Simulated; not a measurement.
# V_N (+3) in a 64-atom cell of AlN (F-43m), part 2 of 2

How does the lattice of AlN (F-43m) respond to V_N at charge +3, and which states lie at the filling edge? The model is a cell of 64 host atoms with 1 N taken out.

Plane-wave PAW DFT, r2SCAN; relaxation and single points of a defect supercell at fixed charge in a uniform background.

So far: Starting point; Relaxation, r2SCAN.

## (3) Single point

Level of this step: plane-wave PAW DFT, r2SCAN; single point of a charged defect supercell on the structure relaxed with r2SCAN; PAW set soft_1.

The relaxed structure is kept and the sampling changed to a 2×2×2 shifted mesh. This run also reports how far each state near the gap is spread.

The sampling is now a 2×2×2 shifted mesh.

qp3.point/input.yaml

```yaml
crystal:
  checkpoint: "../qp3.relax_smeared.run"
  host: checkpoint
total_charge: 3
basis:
  ecutwfc: 500
  xc_grid: 2
hamiltonian:
  xc: r2scan
  pseudopotentials: { kind: paw, paw: { folder: soft_1 } }
kpoints:
  mp_grid: { grid: [2, 2, 2], shift: [0.5, 0.5, 0.5] }
scf:
  occupations: { method: fermi_dirac, width: 0.01 }
  max_iter: 80
output:
  forces: true
  eigenvalues: true
  charged_corrections:
    epsilon: 4.64
    static_epsilon: 8.51
    defect_position: [0.375, 0.375, 0.375]
  eigenstates: { localisation: true }
  populations: true
  band_densities: [{ bands: [v1, v1] }, { bands: [c1, c1] }]
  write_density: true
  write_potential: true
  volumetric_format: npy
  elf: true
checkpoint:
  read: "../qp3.relax_smeared.run"
  write: "../qp3.point.run"
  compress: false
  write_wavefunctions: false
  write_every: 100000
```

On the command line:

```sh
dft run input.yaml --threads 4 --pin off --max-ram 7536MiB --backend cpu --events-out ev --progress --plain --runs-dir out
```

Numbers of over 12 decimals in the logs are rounded to 6 here.

Output:

```text
[...]
crystal.checkpoint: the structure is that of <dir>, a `relax` run, at its step 7: its result, under r2scan at a charge of 3 e; 63 atoms read, 0 with a starting moment; crystal.structure_sha256 for this input is
[...]
Crystal: 63 atoms, lattice volume = 667.380 Å³
Basis set: ecut = 500 eV, 16879 PW (Γ), exchange–correlation on 128×128×128 points (8 copies of the dense FFT grid, shifted against one another)
Bands: 187, of which v1, the nominal top of the filled ones, is band 124 counted from 1 (123 counted from 0)
Symmetry: 1 space group operations
[...]
k-points: 4 of 8 (time reversal used)
[...]
SCF iter   6: F=-29344.919695 eV  HF=-29344.919695 eV  |F-HF|=2.69e-9  |Δ(HF+E_count)|=   8.75e-8  Δρ=2.12e-6  dr2=2.92e-8  dr2_τ=1.15e-9  ethr=4.03e-11  ⟨swp⟩=14.2  Hψ=5666  notcnv=0
SCF 1 converged in 6 iterations: F = -29344.919695 eV  dr2 = 2.92e-8
[...]
SCF converged after 6 iterations
Free energy (F): -29344.919695 eV
[...]
Internal energy: -29344.919695 eV  (E = F + TS)
E sigma→0 (E₀):  -29344.919695 eV
Fermi energy:    7.624687 eV
[...]
--- Forces (eV/Å), atoms counted from 1 ---
  atom   1  Al    -0.00886425    -0.01991172     0.01320118
  atom   2  Al    -0.00975376    -0.02360128     0.02060872
  [... 8 atoms left out ...]
  atom  11  Al    -0.00858251    -0.03708150     0.01386262
  [... 1 atom left out ...]
  atom  13  N      0.01343618     0.01005169    -0.02416664
  atom  14  N     -0.00036996     0.00422197    -0.01375645
  [... 3 atoms left out ...]
  atom  18  Al    -0.01901105    -0.01765661     0.03043482
  [... 11 atoms left out ...]
  atom  30  N     -0.00927949     0.02279819    -0.02939472
  [... 2 atoms left out ...]
  atom  33  Al    -0.03331147    -0.00953391     0.00602702
  [... 2 atoms left out ...]
  atom  36  N      0.01622858     0.01391541    -0.01196452
  [... 8 atoms left out ...]
  atom  45  N      0.02032199     0.01826556    -0.00719352
  [... 6 atoms left out ...]
  atom  52  N      0.02180217    -0.00155270    -0.02485417
  [... 3 atoms left out ...]
  atom  56  Al    -0.00776867    -0.00846295     0.01749529
  [... 7 atoms left out ...]
  max |Σ_I F_I| component: 2.96e-3 eV/Å
--- Charged-cell corrections in eV (Makov–Payne, q = +3.000 e, ε = 4.640 of the electrons, 8.510 with the ions) ---
[...]
E_corr1          = +4.534125  (monopole, q²α_M/2εL)
  F Makov-Payne    = n/a  (the rows are of the electrons' constant alone; dft place-levels tells what screens the charge)
[...]
--- Band table (eV) ---
[...]
[... further k-points left out ...]
--- Löwdin populations: 63 sites ---
  site symbol       q [e]
     0     Al      1.8632
     1     Al      1.8489
  [... 8 atoms left out ...]
    10     Al      1.8327
  [... 1 atom left out ...]
    12      N      6.0171
    13      N      6.0172
  [... 3 atoms left out ...]
    17     Al      1.8329
  [... 11 atoms left out ...]
    29      N      6.0168
  [... 2 atoms left out ...]
    32     Al      1.8326
  [... 2 atoms left out ...]
    35      N      6.0172
  [... 8 atoms left out ...]
    44      N      6.0169
  [... 6 atoms left out ...]
    51      N      6.0169
  [... 3 atoms left out ...]
    55     Al      1.8332
  [... 7 atoms left out ...]
  spilling = 0.007864 (of n_electrons = 248.000000)
--- Band densities, each state counted as filled ---
  window                                       electrons  max residual (eV)  cut levels
  bands: [v1, v1]                               2.000000             2.4e-9           1
  bands: [c1, c1]                               2.000000             1.8e-4           0
```

Elapsed: 47 s, on 4 threads of Arm Neoverse V2, shared host; peak memory 3 GiB; 3.1 min of CPU time.

Under r2SCAN at a 2×2×2 shifted mesh the largest force component on this structure is 0.05 eV/Å.

States next to the filling edge at the first k-point, on the run's own zero (eigenstates.tsv). The participation number counts the atoms that a state is spread over, of 63; bands count from 0.

| spin | band | energy (eV) | occupation | participation | largest share on | share |
| --- | --- | --- | --- | --- | --- | --- |
| both | 118 | 6.093 | 2.00 | 33.2 | N60 | 0.06 |
| both | 119 | 6.337 | 2.00 | 32.5 | N29 | 0.05 |
| both | 120 | 6.351 | 2.00 | 28.7 | N63 | 0.08 |
| both | 121 | 6.352 | 2.00 | 28.7 | N63 | 0.09 |
| both | 122 | 6.458 | 2.00 | 29.5 | N63 | 0.08 |
| both | 123 | 6.458 | 2.00 | 29.5 | N63 | 0.08 |
| both | 124 | 8.782 | 0.00 | 11.2 | Al18 | 0.14 |
| both | 125 | 10.949 | 0.00 | 46.5 | Al56 | 0.06 |
| both | 126 | 11.497 | 0.00 | 55.5 | Al11 | 0.04 |
| both | 127 | 11.498 | 0.00 | 55.5 | Al18 | 0.04 |
| both | 128 | 11.741 | 0.00 | 16.3 | Al56 | 0.20 |

Under r2SCAN at the first k-point of a 2×2×2 shifted mesh, the highest filled state is spread over 29 of 63 atoms, and the lowest empty one, 2.32 eV above it, is spread over 11 of 63 atoms.

Löwdin populations of the atoms near the centre, and their excess over far atoms of the same element, which can also hold differences between inequivalent host sites (the log counts sites from 0):

| atom | distance from the centre (Å) | electrons | excess |
| --- | --- | --- | --- |
| Al11 | 2.30 | 1.833 | -0.031 |
| Al18 | 2.30 | 1.833 | -0.031 |
| Al33 | 2.30 | 1.833 | -0.031 |
| Al56 | 2.30 | 1.833 | -0.030 |
| N36 | 3.09 | 6.017 | -0.008 |
| N45 | 3.10 | 6.017 | -0.008 |
| N14 | 3.10 | 6.017 | -0.008 |
| N30 | 3.10 | 6.017 | -0.008 |

Smooth density of the highest filled band in the ac plane at fractional y = 0.375, through the centre, with atoms of N within 0.45 Å of it.

Ten steps, logarithmic in the rise over the least value, from '_' (0.000 Å⁻³) to '@' (0.053 Å⁻³), each cell a mean:
```
..____......::--++****++::........____..--====::
..________::==**##@@%%**==..________::--++****==
::________::++%%@@@@@@##==::______..::++**##**==
..________::++%%@@@@%%**--..______..--++##**++--
__________..==**####++==::..________::==++++--..
____..::::..::==++==--::__....::..____::--::..__
__..--++++--....::::..__..::======::____....____
::==++%%##++::__________::==**##**==..________..
==**##%%%%++--..______..--++##%%##==::________..
==##%%##++==::________..--++####**==::________..
--++**++--::..________..--==++++==::............
..------::..__________..::::----::..__::--====::
::__....________________........____::==**##**++
--..______________________________..--++##@@%%**
--..______________________________::==##@@@@@@**
::..______________________________::++##@@@@##++
..________________________________..==**%%%%**--
__....::::....____________..::--::..::==++++==::
..::====--::..__________..::==++++--....::::::..
::==****++--::__________::--++%%##++::________..
--++####**==::________..--++##%%%%++::________..
--++####**==..________..==**%%##++--..________..
..==++++==::..__......__--++##**--..____________
__..::--::..__..::----::..--==--::______..::..__
```
Columns run along a (8.7 Å), rows up along c (8.7 Å). Atoms in or near the plane, at fractional coordinates: N at (0.12, 0.12), N at (0.12, 0.63), N at (0.37, 0.87), N at (0.63, 0.12), N at (0.87, 0.37), N at (0.63, 0.63), N at (0.87, 0.87).

Smooth density of the lowest empty band in the ac plane at fractional y = 0.375, through the centre, with atoms of N within 0.45 Å of it.

Values in units of 1e-2 Å⁻³, 13 rows by 16 columns, each cell a mean:
```
 0.2  0.2  0.1  0.0  0.0  0.0  0.0  0.0  0.0  0.1  0.2  0.2  0.1  0.4  0.6  0.2
 0.1  0.1  0.1  0.0  0.0  0.0  0.1  0.0  0.0  0.0  0.1  0.1  0.2  1.2  1.4  0.5
 0.2  0.3  0.1  0.0  0.0  0.0  0.0  0.0  0.0  0.1  0.2  0.2  0.1  0.4  0.5  0.2
 0.8  1.4  0.5  0.0  0.0  0.0  0.0  0.0  0.0  0.2  1.2  1.1  0.3  0.1  0.1  0.2
 0.9  2.7  2.7  0.9  0.0  0.2  0.3  0.1  0.3  2.3  2.9  1.4  0.4  0.1  0.1  0.2
 0.1  0.6  3.3  0.6  0.9  2.0  2.1  1.3  0.3  2.6  1.6  0.1  0.1  0.0  0.0  0.1
 0.0  0.0  0.2  1.3  4.2  6.3  6.5  5.1  2.2  0.4  0.1  0.0  0.0  0.0  0.0  0.0
 0.0  0.1  0.7  3.0  6.9  9.6 10.0  8.1  4.3  1.3  0.2  0.0  0.0  0.0  0.0  0.0
 0.0  0.1  0.7  3.0  6.9  9.6  9.9  8.1  4.3  1.3  0.2  0.0  0.0  0.0  0.0  0.0
 0.0  0.1  0.2  1.2  4.1  6.1  6.4  5.0  2.1  0.4  0.1  0.0  0.0  0.0  0.0  0.0
 0.1  0.6  3.5  0.7  0.8  1.8  2.0  1.2  0.3  2.9  1.7  0.1  0.1  0.0  0.0  0.1
 0.9  2.8  2.5  0.9  0.0  0.2  0.2  0.1  0.3  2.1  2.9  1.5  0.4  0.1  0.1  0.2
 0.7  1.3  0.5  0.0  0.0  0.0  0.0  0.0  0.0  0.2  1.1  1.0  0.3  0.1  0.1  0.2
```
Columns run along a (8.7 Å), rows up along c (8.7 Å). Atoms in or near the plane, at fractional coordinates: N at (0.12, 0.12), N at (0.12, 0.63), N at (0.37, 0.87), N at (0.63, 0.12), N at (0.87, 0.37), N at (0.63, 0.63), N at (0.87, 0.87).

ELF in the ac plane at fractional y = 0.375, through the centre, with atoms of N within 0.45 Å of it. It is the smooth field of the valence electrons, not physical close to the nuclei.

Ten even steps from '_' (0.03) to '@' (0.82), each cell a mean:
```
::..----::..==%%@@@@@@##::..----::..==%%@@@@@@##
++..______::##@@@@%%@@@@++..______::##@@@@%%@@@@
**::______==%%@@++::%%@@**::______==%%@@++::%%@@
**..______--%%@@##++@@@@**..______--%%@@##++@@@@
--..........**@@@@@@@@%%--..........**@@@@@@@@%%
..--****++::::**%%%%##==..--****++::::**%%%%##==
==%%@@@@@@**::..--==::..==%%@@@@@@**::..--==::..
##@@%%%%@@@@++..______::##@@@@%%@@@@++..______::
%%@@++::%%@@**::______==%%@@++::%%@@**..______--
%%@@##++%%@@##::______==%%@@##++@@@@**..______--
**@@@@@@@@@@**::____..==%%@@@@@@@@%%--....::....
::**%%%%%%##++::______--**%%%%%%##==..--****++::
::..--======::..______..--======::..==%%@@@@@@##
++..____....______________....____::##@@@@%%@@@@
**::______________________________==%%@@++::%%@@
**..______________________________--%%@@##++@@@@
--....::::::..________..::::::::....**@@@@@@@@%%
..--********==..______::++**##**++::::**%%%%##==
==%%@@@@@@%%**::____..==##@@@@@@@@**::..--==::..
##@@@@%%@@@@**::____..==%%@@%%%%@@@@++..______::
%%@@++::%%@@##::______==%%@@++::%%@@**..______--
%%@@##++@@@@**..______--%%@@##++%%@@**..______--
**@@@@@@@@%%--....::....**@@@@@@@@%%--....::....
::**%%%%##==..--****++::::**%%%%##==..--****++::
```
Columns run along a (8.7 Å), rows up along c (8.7 Å). Atoms in or near the plane, at fractional coordinates: N at (0.12, 0.12), N at (0.12, 0.63), N at (0.37, 0.87), N at (0.63, 0.12), N at (0.87, 0.37), N at (0.63, 0.63), N at (0.87, 0.87).

From the caveats of place-levels on the r2SCAN run of this state at a 2×2×2 shifted mesh, each cut to its opening words:

- charge +3: it parts from the run at its places by a charge that spreads by about 1.6 Å along one vector (1.5 Å or more is wide), by its potential at epsilon 4.64, taken [...]

## (4) Summary of results

* charge: +3
* total moment: none, the run has no spin polarisation
* energy gained in the first finished relaxation of this state as set up: 4.54 eV, from the randomly displaced start
* largest displacement from the ideal sites: 0.41 Å
* atoms nearest to the centre: Al 2.30, Al 2.30, Al 2.30, Al 2.30, N 3.09, N 3.10, N 3.10, N 3.10, N 3.10, N 3.10, N 3.10, N 3.10, N 3.10, N 3.10 Å
* highest filled state at the first k-point: spread over 29 of 63 atoms
* lowest empty state at the first k-point: 2.32 eV above it, spread over 11 of 63 atoms

What this shows: At charge +3 the cell relaxes by 4.54 eV from its start (a figure that depends in part on that start) in its first finished relaxation; after the last one (r2SCAN) atoms stand up to 0.41 Å from the ideal sites; at the first k-point the highest filled state is spread over 29 of 63 atoms and the lowest empty one lies 2.32 eV above it. place-levels (r2SCAN) holds charge +3 at 0 μB (lowest) and 2 μB (1.06 eV over the lowest), and puts (+3/+2) at 0.09 eV above the valence top, with a gap of 3.93 eV. The energy fell by 4.543 eV from the randomly displaced start; against the sites as typed, Al56 ends farthest off, by 0.41 Å. Against a neutral run at the same places, place-levels reads the difference in charge as wide (1.59 Å where it is widest against the cell, wide from 1.51 Å); the carrier so read can be that of either run. Fixed occupations did not converge here, and a width of 0.01 eV did. Limits: the images are only 8.7 Å apart; r2SCAN makes the gap too small and tends to spread out bound carriers.

[Logs are printed without paths, hosts, clocks, repeated set-up lines and the standing remarks that a program may print on its own settings, such as how far it seeks lower states.]

[Hosts, paths, dates, database ids (printed as entryN), source tags and the programs' standing remarks are cut or masked in the printed files.]

[A defect's name tells the site on which it was built; relaxed atoms can leave that site.]

[For some hosts the program warned that the k-mesh of the response run may be too coarse for force constants and the static dielectric constant; such warnings are not shown here.]
